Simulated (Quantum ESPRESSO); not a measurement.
# Projected density of states of magnetic Gd2SO2

Aim: the densities of states of Gd2SO2 in the lowest state of several starts.

Program: Quantum ESPRESSO 7.5. Level of theory: PBE with U = 4.8 eV on Gd f (atomic projectors); plane waves with SSSP 1.3 efficiency PBE potentials, no spin-orbit coupling. Results are calculated unless marked as measured.

## 1. Set-up

Symmetry: P-3m1, No. 164, trigonal system. The conventional cell has a = 3.851 Å, b = 3.851 Å, c = 6.664 Å, α = 90.00°, β = 90.00°, γ = 120.00°. Nearest to Gd lie 4 O at 2.33 to 2.40 Å and 3 S at 2.85 Å. Nearest to S lie 6 Gd at 2.85 Å. Nearest to O lie 4 Gd at 2.33 to 2.40 Å. Farther neighbours and most contacts between anions are not listed.

The cell comes from the Crystallography Open Database.

## 2. The magnetic state

This state came out lowest in a comparison of starts that is told elsewhere.

The input, pw.in:

```
&CONTROL
  calculation = 'scf'
  prefix = 'pwscf'
  outdir = './tmp'
  pseudo_dir = './pseudo'
  disk_io = 'low'
/
&SYSTEM
  ibrav = 0
  celldm(1) = 8
  nat = 5
  ntyp = 4
  ecutwfc = 55
  ecutrho = 440
  nbnd = 41
  occupations = 'smearing'
  smearing = 'fd'
  degauss = 0.00367493
  nspin = 2
  starting_magnetization(1) = 0.3889
  starting_magnetization(2) = -0.3889
  starting_magnetization(3) = 0
  starting_magnetization(4) = 0
/
&ELECTRONS
  conv_thr = 1d-08
  electron_maxstep = 150
  mixing_beta = 0.3
/
ATOMIC_SPECIES
Gd1   157.2500 Gd.paw.z_18.atompaw.wentzcovitch.v1.2.upf
Gd2   157.2500 Gd.paw.z_18.atompaw.wentzcovitch.v1.2.upf
S      32.0600 s_pbe_v1.4.uspp.F.UPF
O      15.9990 O.pbe-n-kjpaw_psl.0.1.UPF
CELL_PARAMETERS alat
   0.9096669132417    0.0000000000000    0.0000000000000
  -0.4548334566209    0.7877946558557    0.0000000000000
   0.0000000000000    0.0000000000000    1.5741418618133
ATOMIC_POSITIONS crystal
Gd1     0.6666666667    0.3333333333    0.2680000000
Gd2     0.3333333333    0.6666666667    0.7320000000
S       0.0000000000    0.0000000000    0.0000000000
O       0.3333333333    0.6666666667    0.3720000000
O       0.6666666667    0.3333333333    0.6280000000
K_POINTS automatic
6 6 6 0 0 0
HUBBARD {atomic}
U Gd1-4f 4.8000
U Gd2-4f 4.8000
```

Started as:

```bash
$ OMP_NUM_THREADS=1 mpirun -n 4 pw.x -nk 4 -in pw.in > pw.out
```

What it wrote:

```text
Program PWSCF v.7.5 starts

     file Gd.paw.z_18.atompaw.wentzcovitch.v1.2.upf: wavefunction(s)  6S 0P 5D 0D 4F 0F renormalized
     file Gd.paw.z_18.atompaw.wentzcovitch.v1.2.upf: wavefunction(s)  6S 0P 5D 0D 4F 0F renormalized
     file O.pbe-n-kjpaw_psl.0.1.UPF: wavefunction(s)  2P renormalized
     Message from routine setup:
     using ibrav=0 with symmetry is DISCOURAGED, use correct ibrav instead

     K-points division:     npool     =       4
     Subspace diagonalization in iterative solution of the eigenvalue problem:

     bravais-lattice index     =            0
     lattice parameter (alat)  =       8.0000  a.u.
     unit-cell volume          =     577.5762 (a.u.)^3
     number of atoms/cell      =            5
     number of atomic types    =            4
     number of electrons       =        54.00
     number of Kohn-Sham states=           41
     kinetic-energy cutoff     =      55.0000  Ry
     charge density cutoff     =     440.0000  Ry
     scf convergence threshold =      1.0E-08
     mixing beta               =       0.3000
     number of iterations used =            8  plain     mixing
     Exchange-correlation= SLA  PW   PBX  PBC
                           (   1   4   3   4   0   0   0)
     Hubbard projectors: atomic
     Hubbard parameters of DFT+U (Dudarev formulation) in eV:
     U(Gd1-4f) =  4.8000
     U(Gd2-4f) =  4.8000

     Internal variables: lda_plus_u =T, lda_plus_u_kind = 0

     Internal variables: orbital_resolved =F, hub_pot_fix =F, apply_U = F

     celldm(1)=   8.000000  celldm(2)=   0.000000  celldm(3)=   0.000000
     celldm(4)=   0.000000  celldm(5)=   0.000000  celldm(6)=   0.000000

     crystal axes: (cart. coord. in units of alat)
               a(1) = (   0.909667   0.000000   0.000000 )
               a(2) = (  -0.454833   0.787795   0.000000 )
               a(3) = (   0.000000   0.000000   1.574142 )

     reciprocal axes: (cart. coord. in units 2 pi/alat)
               b(1) = (  1.099303  0.634683 -0.000000 )
               b(2) = (  0.000000  1.269366  0.000000 )
               b(3) = (  0.000000 -0.000000  0.635267 )

     PseudoPot. # 1 for Gd read from file:
     Gd.paw.z_18.atompaw.wentzcovitch.v1.2.upf
     Pseudo is Projector augmented-wave + core cor, Zval = 18.0

     PseudoPot. # 2 for Gd read from file:
     Gd.paw.z_18.atompaw.wentzcovitch.v1.2.upf
     Pseudo is Projector augmented-wave + core cor, Zval = 18.0

     PseudoPot. # 3 for S  read from file:
     s_pbe_v1.4.uspp.F.UPF
     Pseudo is Ultrasoft + core correction, Zval =  6.0

     PseudoPot. # 4 for O  read from file:
     O.pbe-n-kjpaw_psl.0.1.UPF
     Pseudo is Projector augmented-wave + core cor, Zval =  6.0

     atomic species   valence    mass     pseudopotential
     Gd1              18.00   157.25000     Gd( 1.00)
     Gd2              18.00   157.25000     Gd( 1.00)
     S                 6.00    32.06000     S ( 1.00)
     O                 6.00    15.99900     O ( 1.00)

     Starting magnetic structure
     atomic species   magnetization
     Gd1             0.389
     Gd2            -0.389
     S               0.000
     O               0.000

      6 Sym. Ops. (no inversion) found

   Cartesian axes

     site n.     atom                  positions (alat units)
         1        Gd1    tau(   1) = (   0.4548335   0.2625982   0.4218700  )
         2        Gd2    tau(   2) = (  -0.0000000   0.5251964   1.1522718  )
         3        S      tau(   3) = (   0.0000000   0.0000000   0.0000000  )
         4        O      tau(   4) = (  -0.0000000   0.5251964   0.5855808  )
         5        O      tau(   5) = (   0.4548335   0.2625982   0.9885611  )

     number of k points=    34  Fermi-Dirac smearing, width (Ry)=  0.0037
                       cart. coord. in units 2pi/alat
        k(    1) = (   0.0000000   0.0000000   0.0000000), wk =   0.0046296
        k(    2) = (   0.0000000   0.0000000   0.1058778), wk =   0.0092593
        k(    3) = (   0.0000000   0.0000000   0.2117556), wk =   0.0092593
        k(    4) = (   0.0000000   0.0000000  -0.3176334), wk =   0.0046296
        k(    5) = (   0.0000000   0.2115611   0.0000000), wk =   0.0277778
        [... 29 further k-points ...]

     Dense  grid:    90091 G-vectors     FFT dimensions: (  50,  50,  90)

     Smooth grid:    31943 G-vectors     FFT dimensions: (  36,  36,  60)

     Generating pointlists ...
     new r_m :   0.2269 (alat units)  1.8154 (a.u.) for type    1
     new r_m :   0.2269 (alat units)  1.8154 (a.u.) for type    2
     new r_m :   0.2779 (alat units)  2.2230 (a.u.) for type    3
     new r_m :   0.2269 (alat units)  1.8154 (a.u.) for type    4

     Initial potential from superposition of free atoms

     starting charge      53.9896, renormalised to      54.0000

     STARTING HUBBARD OCCUPATIONS:

     =================== HUBBARD OCCUPATIONS ===================
     ------------------------ ATOM    1 ------------------------
     Tr[ns(  1)] (up, down, total) =   7.00000  0.00000  7.00000
     Atomic magnetic moment for atom   1 =   7.00000
     [... lines left out ...]
     ------------------------ ATOM    2 ------------------------
     Tr[ns(  2)] (up, down, total) =   0.00000  7.00000  7.00000
     Atomic magnetic moment for atom   2 =  -7.00000
     [... lines left out ...]
     Number of occupied Hubbard levels =   14.0000

     Atomic wfc used for Hubbard projectors are NOT orthogonalized

     Starting wfcs are   76 randomized atomic wfcs
     Checking if some PAW data can be deallocated...

     Self-consistent Calculation

     iteration #  1     ecut=    55.00 Ry     beta= 0.30
     Davidson diagonalization with overlap
     ethr =  1.00E-02,  avg # of iterations =  2.0

     =================== HUBBARD OCCUPATIONS ===================
     ------------------------ ATOM    1 ------------------------
     Tr[ns(  1)] (up, down, total) =   7.00015  0.04717  7.04732
     Atomic magnetic moment for atom   1 =   6.95297
     [... lines left out ...]
     ------------------------ ATOM    2 ------------------------
     Tr[ns(  2)] (up, down, total) =   0.04569  6.99957  7.04526
     Atomic magnetic moment for atom   2 =  -6.95388
     [... lines left out ...]
     Number of occupied Hubbard levels =   14.0926

     total energy              =   -1475.70996022 Ry
     estimated scf accuracy    <       1.82191265 Ry

     total magnetization       =     0.00 Bohr mag/cell
     absolute magnetization    =    14.43 Bohr mag/cell

     iteration #  2     ecut=    55.00 Ry     beta= 0.30
     Davidson diagonalization with overlap
     ethr =  3.37E-03,  avg # of iterations =  2.0

     total energy              =   -1476.10672112 Ry
     estimated scf accuracy    <       0.30238476 Ry

     total magnetization       =    -0.00 Bohr mag/cell
     absolute magnetization    =    14.61 Bohr mag/cell

     [... further iterations left out ...]

     iteration # 13     ecut=    55.00 Ry     beta= 0.30
     Davidson diagonalization with overlap
     ethr =  6.24E-11,  avg # of iterations =  4.4

     total energy              =   -1476.24457799 Ry
     estimated scf accuracy    <       0.00000001 Ry

     total magnetization       =    -0.00 Bohr mag/cell
     absolute magnetization    =    14.21 Bohr mag/cell

     iteration # 14     ecut=    55.00 Ry     beta= 0.30
     Davidson diagonalization with overlap
     ethr =  2.63E-11,  avg # of iterations =  2.5

     Magnetic moment per site  (integrated on atomic sphere of radius R)
     atom   1 (R=0.227)  charge= 13.8906  magn=  6.8637
     atom   2 (R=0.227)  charge= 13.8906  magn= -6.8637
     atom   3 (R=0.278)  charge=  5.3694  magn=  0.0000
     atom   4 (R=0.227)  charge=  6.1751  magn= -0.0235
     atom   5 (R=0.227)  charge=  6.1751  magn=  0.0235

     End of self-consistent calculation

     =================== HUBBARD OCCUPATIONS ===================
     ------------------------ ATOM    1 ------------------------
     Tr[ns(  1)] (up, down, total) =   7.00108  0.07033  7.07141
     Atomic magnetic moment for atom   1 =   6.93075
     [... lines left out ...]
     ------------------------ ATOM    2 ------------------------
     Tr[ns(  2)] (up, down, total) =   0.07033  7.00108  7.07141
     Atomic magnetic moment for atom   2 =  -6.93075
     [... lines left out ...]
     Number of occupied Hubbard levels =   14.1428

     [... lines left out ...]
     the Fermi energy is    12.5381 ev

!    total energy              =   -1476.24457799 Ry
     estimated scf accuracy    <          5.1E-10 Ry
     smearing contrib. (-TS)   =      -0.00000000 Ry
     internal energy E=F+TS    =   -1476.24457799 Ry

     The total energy is F=E-TS. E is the sum of the following terms:
     one-electron contribution =    -217.13929493 Ry
     hartree contribution      =     147.87323571 Ry
     xc contribution           =     -70.91109678 Ry
     ewald contribution        =    -385.91896687 Ry
     Hubbard energy            =       0.02413357 Ry
     one-center paw contrib.   =    -950.17258870 Ry

     total magnetization       =    -0.00 Bohr mag/cell
     absolute magnetization    =    14.21 Bohr mag/cell

     convergence has been achieved in  14 iterations

=------------------------------------------------------------------------------=
   JOB DONE.
=------------------------------------------------------------------------------=
```

Elapsed: 1.9 min, on 4 MPI ranks of Intel Xeon Platinum 8375C at 2.90GHz (Ice Lake), shared host; peak memory 1.6 GiB.

Spin moment in the atom's sphere by atom:

| atom | spin moment in the atom's sphere (μB) |
| --- | --- |
| Gd1 | 6.86 |
| Gd2 | -6.86 |
| S3 | 0.00 |
| O4 | -0.02 |
| O5 | 0.02 |

Numbers from this step:

```
smearing term TS       : 5.76e-15 eV
magnetization          : 0 μB
absolute magnetization : 14.21 μB
final state            : antiferromagnetic
```

(Part 1 of 2 ends here.)

[Logs and program files are shortened in this print: banners, set-up blocks, solver, clock and traceback lines can be left out without a mark of their own.]

[Logs are printed without paths, hosts, clocks, repeated set-up lines and the standing remarks that a program may print on its own settings, such as how far it seeks lower states.]

[Hosts, paths, dates, database ids (printed as entryN), source tags and the programs' standing remarks are cut or masked in the printed files.]

[Where a cell is said to come from a database of computed structures, the database is the Materials Project.]
